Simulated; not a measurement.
## Zr_Si (+1) in a 54-atom cell of SiC (F-43m)

Wanted: the geometry of Zr_Si at charge +1 in SiC (F-43m), and the states that it brings. We take a cell of 54 host atoms with 1 Si taken out and 1 Zr put in.

Method: plane-wave PAW DFT, r2SCAN; relaxation and single points of a defect supercell at fixed charge in a uniform background.

**1. The structure**

The cell holds 54 atoms: 26 Si, 27 C and 1 Zr. Cell: a = 9.242 Å, b = 9.242 Å, c = 9.242 Å, α = 60.0°, β = 60.0°, γ = 60.0°. It derives from SiC (space group F-43m). Nearest the centre at fractional (0.333, 0.667, 0.667): Zr35 at 0.00 Å, C30 at 1.89 Å, C34 at 1.89 Å, C36 at 1.89 Å, C18 at 1.89 Å, Si25 at 3.08 Å, Si23 at 3.08 Å, Si13 at 3.08 Å. The cell carries charge +1.

Screening for the image-charge correction: ε∞ = 7.06, ε0 = 10.43, computed on the host (DFPT, PBEsol, on the r2SCAN cell), and a cell off the functional's own equilibrium shifts the ionic part.

The cell's shortest repeat is 9.2 Å.

The total moment is held at 1 μB.

**2. Relaxation, r2SCAN**

Each atom starts 0.05 Å or so off its site in a random direction: a symmetric start keeps its symmetry, and would miss off-centre moves and Jahn–Teller distortions. Forces are taken on a 2×2×2 shifted mesh. The cell holds 1 electron fewer than the neutral one, with a uniform background that keeps it neutral on the whole. The electron count is odd, so at least one spin is unpaired; this run locks the moment at 1 μB.

Contents of qp1_M1.relax/input.yaml:

```yaml
crystal:
  lattice:
    - [0.0, 6.53488873, 6.53488873]
    - [6.53488873, 0.0, 6.53488873]
    - [6.53488873, 6.53488873, 0.0]
  atoms:
    - { symbol: Si, position: [0.0, 0.0, 0.0] }
    - { symbol: C, position: [0.08333333, 0.08333333, 0.08333333] }
    - { symbol: Si, position: [0.0, 0.0, 0.33333333] }
    - { symbol: C, position: [0.08333333, 0.08333333, 0.41666667] }
    - { symbol: Si, position: [0.0, 0.0, 0.66666667] }
    - { symbol: C, position: [0.08333333, 0.08333333, 0.75] }
    - { symbol: Si, position: [0.0, 0.33333333, 0.0] }
    - { symbol: C, position: [0.08333333, 0.41666667, 0.08333333] }
    - { symbol: Si, position: [0.0, 0.33333333, 0.33333333] }
    - { symbol: C, position: [0.08333333, 0.41666667, 0.41666667] }
    - { symbol: Si, position: [0.0, 0.33333333, 0.66666667] }
    - { symbol: C, position: [0.08333333, 0.41666667, 0.75] }
    - { symbol: Si, position: [0.0, 0.66666667, 0.0] }
    - { symbol: C, position: [0.08333333, 0.75, 0.08333333] }
    - { symbol: Si, position: [0.0, 0.66666667, 0.33333333] }
    - { symbol: C, position: [0.08333333, 0.75, 0.41666667] }
    - { symbol: Si, position: [0.0, 0.66666667, 0.66666667] }
    - { symbol: C, position: [0.08333333, 0.75, 0.75] }
    - { symbol: Si, position: [0.33333333, 0.0, 0.0] }
    - { symbol: C, position: [0.41666667, 0.08333333, 0.08333333] }
    - { symbol: Si, position: [0.33333333, 0.0, 0.33333333] }
    - { symbol: C, position: [0.41666667, 0.08333333, 0.41666667] }
    - { symbol: Si, position: [0.33333333, 0.0, 0.66666667] }
    - { symbol: C, position: [0.41666667, 0.08333333, 0.75] }
    - { symbol: Si, position: [0.33333333, 0.33333333, 0.0] }
    - { symbol: C, position: [0.41666667, 0.41666667, 0.08333333] }
    - { symbol: Si, position: [0.33333333, 0.33333333, 0.33333333] }
    - { symbol: C, position: [0.41666667, 0.41666667, 0.41666667] }
    - { symbol: Si, position: [0.33333333, 0.33333333, 0.66666667] }
    - { symbol: C, position: [0.41666667, 0.41666667, 0.75] }
    - { symbol: Si, position: [0.33333333, 0.66666667, 0.0] }
    - { symbol: C, position: [0.41666667, 0.75, 0.08333333] }
    - { symbol: Si, position: [0.33333333, 0.66666667, 0.33333333] }
    - { symbol: C, position: [0.41666667, 0.75, 0.41666667] }
    - { symbol: Zr, position: [0.33333333, 0.66666667, 0.66666667] }
    - { symbol: C, position: [0.41666667, 0.75, 0.75] }
    - { symbol: Si, position: [0.66666667, 0.0, 0.0] }
    - { symbol: C, position: [0.75, 0.08333333, 0.08333333] }
    - { symbol: Si, position: [0.66666667, 0.0, 0.33333333] }
    - { symbol: C, position: [0.75, 0.08333333, 0.41666667] }
    - { symbol: Si, position: [0.66666667, 0.0, 0.66666667] }
    - { symbol: C, position: [0.75, 0.08333333, 0.75] }
    - { symbol: Si, position: [0.66666667, 0.33333333, 0.0] }
    - { symbol: C, position: [0.75, 0.41666667, 0.08333333] }
    - { symbol: Si, position: [0.66666667, 0.33333333, 0.33333333] }
    - { symbol: C, position: [0.75, 0.41666667, 0.41666667] }
    - { symbol: Si, position: [0.66666667, 0.33333333, 0.66666667] }
    - { symbol: C, position: [0.75, 0.41666667, 0.75] }
    - { symbol: Si, position: [0.66666667, 0.66666667, 0.0] }
    - { symbol: C, position: [0.75, 0.75, 0.08333333] }
    - { symbol: Si, position: [0.66666667, 0.66666667, 0.33333333] }
    - { symbol: C, position: [0.75, 0.75, 0.41666667] }
    - { symbol: Si, position: [0.66666667, 0.66666667, 0.66666667] }
    - { symbol: C, position: [0.75, 0.75, 0.75] }
  host:
    repeats: [3, 3, 3]
    atoms:
      - { symbol: Si, position: [0.0, 0.0, 0.0] }
      - { symbol: C, position: [0.25, 0.25, 0.25] }
total_charge: 1
basis:
  ecutwfc: 500
  xc_grid: 2
hamiltonian:
  xc: r2scan
  pseudopotentials: { kind: paw, paw: { folder: soft_1 } }
kpoints:
  mp_grid: { grid: [2, 2, 2], shift: [0.5, 0.5, 0.5] }
magnetization:
  spin_polarized: true
  initial_magnetization: 1
  spin_locking: { lock_magnetization: hard }
scf:
  occupations: { method: fixed }
  max_iter: 100
output:
  forces: true
  charged_corrections:
    epsilon: 7.06
    static_epsilon: 10.43
    defect_position: [0.333333, 0.666667, 0.666667]
relax:
  f_tol: 0.02
  max_steps: 80
  random_displacement: { amplitude: 0.05, seed: 3152 }
checkpoint:
  write: "../qp1_M1.relax.run"
  compress: false
  write_wavefunctions: true
  write_every: 100000
```

Started as:

```console
$ dft run input.yaml --threads 4 --pin off --max-ram 7536MiB --backend cpu --events-out ev --progress --plain --runs-dir out
```

Numbers of over 12 decimals in the logs are rounded to 6 here.

The program printed:

```text
[... repeated set-up lines and file paths are left out, and long positions are rounded to six places ...]
Warning: This run holds its total moment fixed (magnetization.spin_locking.lock_magnetization: hard) and mixes its density by anderson or broyden (scf.mixing.algorithm, typed or taken by auto). [...]
Engine: dft, aarch64-unknown-linux-gnu
Pseudopotentials: kind: paw
Pseudopotential: Si, paw, valence charge 4, recommended cutoff 500 eV (meta_gga), soft_1/Si.paw
Pseudopotential: C, paw, valence charge 4, recommended cutoff 500 eV (meta_gga), soft_1/C.paw
Pseudopotential: Zr, paw, valence charge 12, recommended cutoff 500 eV (meta_gga), soft_1/Zr.paw
Functional definition: r2SCAN
  parameter k0 = 0.174
  parameter k1 = 0.065
  parameter a1 = 4.9479
  exchange = r2scan_x(k0 = k0, k1 = k1, a1 = a1)
  correlation = r2scan_c
Crystal: 54 atoms, lattice volume = 558.142 Å³
Basis set: ecut = 500 eV, 14163 PW (Γ), exchange–correlation on 144×144×144 points (8 copies of the dense FFT grid, shifted against one another)
Bands: 166, of which v1, the nominal top of the filled ones, is band 112 counted from 1 (111 counted from 0)
Symmetry: 1 space group operations
k-points: 4 of 8 (time reversal used)
Non-local potential: Si, projectors of the file, l = 0: 2, l = 1: 2, l = 2: 1
Non-local potential: C, projectors of the file, l = 0: 2, l = 1: 2, l = 2: 1
Non-local potential: Zr, projectors of the file, l = 0: 3, l = 1: 2, l = 2: 2, l = 3: 1
PAW form: soft (Blöchl's): semilocal exchange-correlation on the pseudo side does not see the compensation charge
PAW frozen core: Si, regenerated for the run's functional (the file was generated under x = pbe(κ = 0.804, μ = 0.219515), c = pbe(β = 0.066725))
PAW frozen core: C, regenerated for the run's functional (the file was generated under x = pbe(κ = 0.804, μ = 0.219515), c = pbe(β = 0.066725))
PAW frozen core: Zr, regenerated for the run's functional (the file was generated under x = pbe(κ = 0.804, μ = 0.219515), c = pbe(β = 0.066725))
PAW one-centre angular grid: Si, 302 points (default); XC on 160 Gauss nodes
PAW one-centre angular grid: C, 302 points (default); XC on 219 of its mesh's 2255 points in the sphere
PAW one-centre angular grid: Zr, 590 points (default); XC on 160 Gauss nodes
Initial density: superposition of atomic densities (chi_scale 0.1, normalization cell, long waves kept (reshape's long-wave potential 0.19 eV rms))
Starting moments: Σ|m| = 1 μB on 54 of 54 sites
Initial wavefunctions: pseudopotential atomic-orbital guess
Functional: x = r2scan, c = r2scan; τ floored in thin density (d = 2e-4 eV/Å³)
SCF iter   1: F=—  HF=-27669.755085 eV  |F-HF|=—  |Δ(HF+E_count)|=         —  Δρ=7.50e-2 (↑7.50e-2 ↓7.37e-2)  dr2=1.74e2  dr2_τ=3.97e0  dr2_m=2.28e-2  M=1.000 μB ∫|m|=1.004 μB  β_m=1.20  ethr=3.10e-3  ⟨swp⟩=4.5  Hψ=4574  notcnv=0  defer=412
preconditioner: auto → Resta (q_TF=auto, 2.341 Å⁻¹)  ε∞=4.0  [insulator: Δε(μ)=0.006 eV  Ē_g=13.335 eV  n_scr=112 (ndim 8)  ℏωp=23.0 eV  f_vac=0.000  ε∞_Penn≈4.0]
spin=Collinear: Resta preconditioning applied to the charge; magnetization (m = ρ↑ − ρ↓) channel mixes plain (no charge-response kernel on spin).
SCF iter   2: F=—  HF=-27635.810155 eV  |F-HF|=—  |Δ(HF+E_count)|=    3.39e1  Δρ=4.40e-2 (↑4.40e-2 ↓4.37e-2)  dr2=5.96e1  dr2_τ=2.03e-1  dr2_m=1.34e-3  M=1.000 μB ∫|m|=1.124 μB  β_m=1.20  ethr=3.10e-3  ⟨swp⟩=3.0  Hψ=2359  notcnv=0  defer=398  κ⁻¹=1.0e0(r=1)
SCF iter   3: F=—  HF=-27623.800701 eV  |F-HF|=—  |Δ(HF+E_count)|=    1.20e1  Δρ=1.64e-2 (↑1.57e-2 ↓1.64e-2)  dr2=3.98e0  dr2_τ=2.71e-2  dr2_m=2.49e-2  M=1.000 μB ∫|m|=1.253 μB  β_m=1.20  ethr=3.10e-3  ⟨swp⟩=3.4  Hψ=3118  notcnv=0  defer=411  κ⁻¹=6.1e-2(r=2)
SCF iter   4: F=—  HF=-27624.217649 eV  |F-HF|=—  |Δ(HF+E_count)|=   4.17e-1  Δρ=1.15e-2 (↑1.13e-2 ↓1.15e-2)  dr2=1.89e0  dr2_τ=9.12e-3  dr2_m=1.80e-3  M=1.000 μB ∫|m|=1.181 μB  β_m=1.20  ethr=1.79e-3  ⟨swp⟩=2.4  Hψ=1534  notcnv=0  defer=412  κ⁻¹=3.4e-3(r=3)
SCF iter   5: F=—  HF=-27624.525020 eV  |F-HF|=—  |Δ(HF+E_count)|=   3.07e-1  Δρ=5.12e-3 (↑2.45e-3 ↓5.12e-3)  dr2=5.60e-1  dr2_τ=7.01e-3  dr2_m=2.86e-2  M=1.000 μB ∫|m|=1.164 μB  β_m=1.20  ethr=8.45e-4  ⟨swp⟩=3.0  Hψ=1541  notcnv=0  defer=419  κ⁻¹=7.5e-4(r=4)
SCF iter   6: F=—  HF=-27624.509610 eV  |F-HF|=—  |Δ(HF+E_count)|=   1.54e-2  Δρ=3.10e-3 (↑1.97e-3 ↓3.10e-3)  dr2=2.07e-1  dr2_τ=1.45e-3  dr2_m=5.79e-3  M=1.000 μB ∫|m|=1.135 μB  β_m=1.20  ethr=2.51e-4  ⟨swp⟩=1.9  Hψ=1420  notcnv=0  defer=415  κ⁻¹=3.0e-4(r=5)
SCF iter   7: F=—  HF=-27624.508622 eV  |F-HF|=—  |Δ(HF+E_count)|=   9.89e-4  Δρ=7.09e-4 (↑6.76e-4 ↓7.09e-4)  dr2=1.04e-2  dr2_τ=7.81e-5  dr2_m=1.50e-4  M=1.000 μB ∫|m|=1.134 μB  β_m=1.20  ethr=9.27e-5  ⟨swp⟩=3.1  Hψ=1755  notcnv=0  defer=420  κ⁻¹=3.0e-5(r=6)
SCF iter   8: F=—  HF=-27624.509626 eV  |F-HF|=—  |Δ(HF+E_count)|=   1.00e-3  Δρ=5.45e-4 (↑4.11e-4 ↓5.45e-4)  dr2=4.37e-3  dr2_τ=4.25e-5  dr2_m=1.87e-4  M=1.000 μB ∫|m|=1.136 μB  β_m=1.20  ethr=4.67e-6  ⟨swp⟩=3.0  Hψ=1762  notcnv=0  defer=420  κ⁻¹=9.6e-6(r=7)
SCF iter   9: F=—  HF=-27624.509815 eV  |F-HF|=—  |Δ(HF+E_count)|=   1.88e-4  Δρ=2.22e-4 (↑2.19e-4 ↓2.22e-4)  dr2=7.30e-4  dr2_τ=7.05e-6  dr2_m=5.11e-6  M=1.000 μB ∫|m|=1.131 μB  β_m=1.20  ethr=1.96e-6  ⟨swp⟩=2.1  Hψ=2040  notcnv=0  defer=420  κ⁻¹=4.0e-6(r=8)
SCF iter  10: F=—  HF=-27624.510064 eV  |F-HF|=—  |Δ(HF+E_count)|=   2.50e-4  Δρ=1.08e-4 (↑8.68e-5 ↓1.08e-4)  dr2=1.46e-4  dr2_τ=1.89e-6  dr2_m=9.65e-6  M=1.000 μB ∫|m|=1.131 μB  β_m=1.20  ethr=3.27e-7  ⟨swp⟩=2.9  Hψ=1821  notcnv=0  defer=420  κ⁻¹=1.0e-6(r=8)
SCF iter  11: F=—  HF=-27624.510115 eV  |F-HF|=—  |Δ(HF+E_count)|=   5.10e-5  Δρ=3.79e-5 (↑3.72e-5 ↓3.79e-5)  dr2=2.57e-5  dr2_τ=1.86e-7  dr2_m=4.91e-7  M=1.000 μB ∫|m|=1.131 μB  β_m=1.20  ethr=6.56e-8  ⟨swp⟩=2.0  Hψ=1834  notcnv=0  defer=420  κ⁻¹=7.7e-6(r=8)
SCF iter  12: F=—  HF=-27624.510125 eV  |F-HF|=—  |Δ(HF+E_count)|=   9.15e-6  Δρ=1.65e-5 (↑1.37e-5 ↓1.65e-5)  dr2=3.80e-6  dr2_τ=5.23e-8  dr2_m=2.90e-7  M=1.000 μB ∫|m|=1.131 μB  β_m=1.20  ethr=4.48e-9  ⟨swp⟩=4.0  Hψ=3715  notcnv=0  κ⁻¹=8.6e-7(r=8)
SCF iter  13: F=—  HF=-27624.510125 eV  |F-HF|=—  |Δ(HF+E_count)|=   1.02e-7  Δρ=1.03e-5 (↑8.73e-6 ↓1.03e-5)  dr2=1.50e-6  dr2_τ=1.26e-8  dr2_m=5.82e-8  M=1.000 μB ∫|m|=1.132 μB  β_m=1.20  ethr=1.70e-9  ⟨swp⟩=3.5  Hψ=3147  notcnv=0  κ⁻¹=3.4e-6(r=8)
SCF iter  14: F=-27624.510125 eV  HF=-27624.510125 eV  |F-HF|=2.21e-9  |Δ(HF+E_count)|=   1.15e-7  Δρ=4.94e-6 (↑4.74e-6 ↓4.94e-6)  dr2=3.47e-7  dr2_τ=4.05e-9  dr2_m=1.50e-8  M=1.000 μB ∫|m|=1.131 μB  ethr=6.75e-10  ⟨swp⟩=3.1  Hψ=3145  notcnv=0
SCF 1 converged in 14 iterations: F = -27624.510125 eV  dr2 = 3.47e-7
[...]
relax step   8: F+E_penalty+E_count = -27629.19529014 eV  Δ(F+E_penalty+E_count) = -2.072e-5 eV  max|allowed force component| = 4.427e-3 eV/Å  Δτ_max = 0.0010 Å  (7 SCF iters, accepted)
relax step   9: F+E_penalty+E_count = -27629.19529401 eV  Δ(F+E_penalty+E_count) = -3.869e-6 eV  max|allowed force component| = 1.073e-3 eV/Å  Δτ_max = 0.0005 Å  (6 SCF iters, accepted)
SCF iter   1: F=—  HF=-27629.195293 eV  |F-HF|=—  |Δ(HF+E_count)|=         —  Δρ=1.06e-5 (↑8.59e-6 ↓1.06e-5)  dr2=1.29e-6  dr2_τ=1.07e-6  dr2_m=8.70e-8  M=1.000 μB ∫|m|=1.138 μB  β_m=1.20  ethr=7.38e-9  ⟨swp⟩=4.0  Hψ=2628  notcnv=0  defer=406
SCF iter   2: F=—  HF=-27629.195295 eV  |F-HF|=—  |Δ(HF+E_count)|=   1.43e-6  Δρ=7.96e-6 (↑6.47e-6 ↓7.96e-6)  dr2=8.56e-7  dr2_τ=5.25e-9  dr2_m=1.52e-8  M=1.000 μB ∫|m|=1.138 μB  β_m=1.20  ethr=5.80e-10  ⟨swp⟩=2.0  Hψ=2282  notcnv=0  defer=406  κ⁻¹=1.0e0(r=1)
SCF iter   3: F=—  HF=-27629.195295 eV  |F-HF|=—  |Δ(HF+E_count)|=   4.72e-8  Δρ=4.53e-6 (↑4.53e-6 ↓4.50e-6)  dr2=3.08e-7  dr2_τ=2.07e-9  dr2_m=5.76e-10  M=1.000 μB ∫|m|=1.138 μB  β_m=1.20  ethr=3.84e-10  ⟨swp⟩=2.4  Hψ=1717  notcnv=0  defer=406  κ⁻¹=1.4e-1(r=2)
SCF iter   4: F=—  HF=-27629.195295 eV  |F-HF|=—  |Δ(HF+E_count)|=   2.61e-9  Δρ=2.04e-6 (↑1.87e-6 ↓2.04e-6)  dr2=5.63e-8  dr2_τ=7.82e-10  dr2_m=3.42e-9  M=1.000 μB ∫|m|=1.138 μB  β_m=1.20  ethr=4.48e-11  ⟨swp⟩=2.8  Hψ=3903  notcnv=0  κ⁻¹=1.4e-2(r=3)
SCF iter   5: F=-27629.195295 eV  HF=-27629.195295 eV  |F-HF|=8.73e-10  |Δ(HF+E_count)|=   7.57e-9  Δρ=1.22e-6 (↑1.22e-6 ↓1.21e-6)  dr2=2.11e-8  dr2_τ=1.83e-10  dr2_m=1.20e-10  M=1.000 μB ∫|m|=1.138 μB  ethr=2.52e-11  ⟨swp⟩=3.6  Hψ=3116  notcnv=0
SCF 10 converged in 5 iterations: F = -27629.195295 eV  dr2 = 2.11e-8
relax step  10: F+E_penalty+E_count = -27629.19529478 eV  Δ(F+E_penalty+E_count) = -7.738e-7 eV  max|allowed force component| = 7.015e-4 eV/Å  Δτ_max = 0.0003 Å  (5 SCF iters, accepted)
NSCF: frozen V_eff on 4 k-points
the band table was solved once a step of the walk had ended and its energy, with any forces and stress, was formed, with the checks that follow a solve (7726 applications of the Hamiltonian). They found nothing against the state; [...]
iter 1 solved again at ethr=9.43e-12 eV; its pass at ethr=3.10e-3 eV (dr2=2.10e-8 eV) is discarded
SCF iter   1: F=—  HF=-27629.195295 eV  |F-HF|=—  |Δ(HF+E_count)|=         —  Δρ=1.22e-6 (↑1.22e-6 ↓1.21e-6)  dr2=2.11e-8  dr2_τ=1.82e-10  dr2_m=1.19e-10  M=1.000 μB ∫|m|=1.138 μB  β_m=1.20  ethr=9.43e-12  ⟨swp⟩=1.0  Hψ=3688  notcnv=0
SCF iter   2: F=-27629.195295 eV  HF=-27629.195295 eV  |F-HF|=1.92e-9  |Δ(HF+E_count)|=   1.64e-9  Δρ=8.82e-7 (↑8.79e-7 ↓8.82e-7)  dr2=9.53e-9  dr2_τ=8.73e-11  dr2_m=2.53e-11  M=1.000 μB ∫|m|=1.138 μB  ethr=9.43e-12  ⟨swp⟩=3.0  Hψ=2541  notcnv=0
SCF 11 converged in 2 iterations: F = -27629.195295 eV  dr2 = 9.53e-9
NSCF: frozen V_eff on 4 k-points
the band table was solved once a step of the walk had ended and its energy, with any forces and stress, was formed, with the checks that follow a solve (4980 applications of the Hamiltonian). They found nothing against the state; [...]
SCF converged after 2 iterations
Stability not checked: this state was not tested for a lower state beside it, because the mixer in use, unlike msr1, does not test its closes by its own steps (another_mixer; see scf.mixing.algorithm and scf.lower_state_search)
Magnetization: 1.0000 μB (112.0000 up, 111.0000 down)
Absolute magnetization: 1.1416 μB (∫|ρ↑−ρ↓|, with the PAW one-centre terms)
Spin contamination: 0.0021 ħ² per cell (⟨S²⟩ above its minimum at these occupations)
Per-site moments (μB) at R_I (Å): [(0.000193919, 0.777416), (0.016724, 0.777416), (0.000251542, 0.777496), [... 51 left out ...]
Free energy (F): -27629.195295 eV
Harris-Foulkes:  -27629.195295 eV  (|F-HF|=1.92e-9)
Internal energy: -27629.195295 eV  (E = F + TS)
E sigma→0 (E₀):  -27629.195295 eV
Fermi energy:    9.577046 (↑ 9.522894, ↓ 9.577046) eV
--- Per-component energies (eV) ---
  E_band       = 588.094758
  E_kinetic    = 3886.343628
  E_local      = -3387.990465  (includes V_loc(G=0)·N_el)
  E_nonlocal   = 1243.539452
  E_hartree    = 1180.647312
  E_xc         = -2829.190651
  E_vxc        = -3323.787899  (∫ρ·V_xc dr)
  E_paw        = -19201.725063  (= ΣΔE_a)
  E_vpaw       = -348.642669  (= ΣTr[D̂ρ^β])
  E_aug_tail   = 0.000369  (compensation charges beyond the density's cutoff)
  E_vtau       = 157.337891  (kinetic-family band-sum trace: ∫τ·v_τ [+ j·A + Jᵃ·Aᵃ] dr)
  E_ewald      = -8517.998980
  E_core_change = -2.820897  (= ΣΔE_core)
  E_smearing   = -0.000000  (= −TS)
  E_closure    = 0.000000  (closes the sum)
  E_deformation_potential = 18.551004  (in the stress; not in F)
  Σ components = -27629.195295   (vs F -27629.195295, Δ=0.00e0)
--- Forces (eV/Å), atoms counted from 1 ---
  atom   1  Si     0.00014664    -0.00047974    -0.00029809
  atom   2  C     -0.00027000     0.00020977     0.00004015
  [... 2 atoms left out ...]
  atom   5  Si    -0.00022788    -0.00012667    -0.00050850
  [... 7 atoms left out ...]
  atom  13  Si     0.00007438    -0.00021751    -0.00033604
  [... 4 atoms left out ...]
  atom  18  C      0.00007343    -0.00015826     0.00044645
  [... 4 atoms left out ...]
  atom  23  Si    -0.00008316    -0.00048556    -0.00044602
  [... 6 atoms left out ...]
  atom  30  C     -0.00040098     0.00063538    -0.00023037
  atom  31  Si     0.00014432    -0.00031290    -0.00002989
  [... 2 atoms left out ...]
  atom  34  C      0.00027798    -0.00001459     0.00003772
  atom  35  Zr    -0.00018480    -0.00048994    -0.00030784
  atom  36  C     -0.00000749     0.00012655     0.00012594
  [... 16 atoms left out ...]
  atom  53  Si     0.00016722    -0.00024563    -0.00009916
  [... 1 atom left out ...]
  max |Σ_I F_I| component: 8.14e-3 eV/Å
--- Charged-cell corrections in eV (Makov–Payne, q = +1.000 e, ε = 10.430) ---
  F (periodic)     = -27629.195295  (uncorrected; the corrections below are reported, never added to it)
  E_corr1          = +0.242156  (monopole, q²α_M/2εL)
  F Makov-Payne    = -27628.953139  (F + E_corr1; no measured alignment; for a localised charge, not one spread in a band: unchecked)
  no potential alignment in this run, which stands beside a crystal: run the host's input off dft write-host-input, and read the two finished runs by dft place-levels (neither reads a slab, a wire or a sheet, whose cell leaves a vacuum)
--- Band table (eV; the first three rows and the last of 8) ---
  k-point 0 ↑: bands = ["-39.4667", "-17.1172", "-17.1102", "-17.0671", [... 158 left out ...] "18.3091", "18.4349", "18.4375", "18.6392"]
  k-point 1 ↑: bands = ["-39.4667", "-17.1172", "-17.1102", "-17.0671", [... 158 left out ...] "18.3344", "18.3618", "18.3967", "18.4734"]
  [... further k-points left out ...]
--- Relaxed structure (10 steps of the walk, 9 accepted, 0 SCFs on fresh bases) ---
  F+E_penalty+E_count = -27629.19529478 eV   max|allowed force component| = 7.015e-4 eV/Å
  atoms:
    - { symbol: Si, position: [0.000775, 0.000596, -0.000372] }
    - { symbol: C, position: [0.083996, 0.083688, 0.083074] }
    [... 2 atoms left out ...]
    - { symbol: Si, position: [-0.002893, 0.005372, 0.666103] }
    [... 7 atoms left out ...]
    - { symbol: Si, position: [-0.003193, 0.667200, 0.004450] }
    [... 4 atoms left out ...]
    - { symbol: C, position: [0.051589, 0.761938, 0.760835] }
    [... 4 atoms left out ...]
    - { symbol: Si, position: [0.334328, 0.001745, 0.666103] }
    [... 6 atoms left out ...]
    - { symbol: C, position: [0.428924, 0.385347, 0.760400] }
    - { symbol: Si, position: [0.334373, 0.667020, 0.000999] }
    [... 2 atoms left out ...]
    - { symbol: C, position: [0.427901, 0.760482, 0.386919] }
    - { symbol: Zr, position: [0.330150, 0.663714, 0.664871] }
    - { symbol: C, position: [0.423854, 0.756598, 0.755951] }
    [... 16 atoms left out ...]
    - { symbol: Si, position: [0.669052, 0.666942, 0.666072] }
    [... 1 atom left out ...]
```

Wall time 10 min (4 threads of Arm Neoverse V1, shared host); peak memory 3.3 GiB; 40 min of CPU time.

The steps of the relaxation:

```tsv
step	energy less that of the first step (eV)	largest force component (eV/Å)
1	0.0000	6.4774
2	-4.1056	1.4946
3	-4.6735	0.2240
4	-4.6770	0.1354
5	-4.6670	0.2563
6	-4.6850	0.0218
7	-4.6851	0.0081
8	-4.6852	0.0044
9	-4.6852	0.0011
10	-4.6852	0.0007
```

Relaxation step 5 was tried and not accepted.

The atoms that moved most (Å, from the sites as typed, ahead of the random displacement, the mean shift of all atoms taken out):

```tsv
atom	dx	dy	dz	length
C18	0.151	-0.138	-0.135	0.245
C30	-0.135	0.146	-0.130	0.238
C34	-0.124	-0.123	0.136	0.221
C36	0.084	0.084	0.085	0.146
Zr35	-0.029	-0.034	-0.046	0.064
Si17	0.007	-0.032	-0.029	0.044
Si5	0.033	-0.024	0.011	0.043
Si29	-0.032	0.008	-0.027	0.043
```

The largest force component ends at 0.0007 eV/Å, within the tolerance of 0.02 eV/Å. The energy fell by 4.69 eV, counted from the randomly displaced start.

Neighbours of Zr35 at the end:

```tsv
atom	distance (Å)
C36	2.095
C34	2.099
C30	2.102
C18	2.103
Si17	3.068
Si29	3.070
Si33	3.075
Si13	3.110
Si25	3.112
Si5	3.119
Si47	3.124
Si21	3.124
Si51	3.128
Si31	3.142
Si23	3.149
Si53	3.153
```

(Continued in part 2 of 2.)

[Logs are printed without paths, hosts, clocks, repeated set-up lines and the standing remarks that a program may print on its own settings, such as how far it seeks lower states.]

[Hosts, paths, dates, database ids (printed as entryN), source tags and the programs' standing remarks are cut or masked in the printed files.]

[A defect's name tells the site on which it was built; relaxed atoms can leave that site.]

[For some hosts the program warned that the k-mesh of the response run may be too coarse for force constants and the static dielectric constant; such warnings are not shown here.]
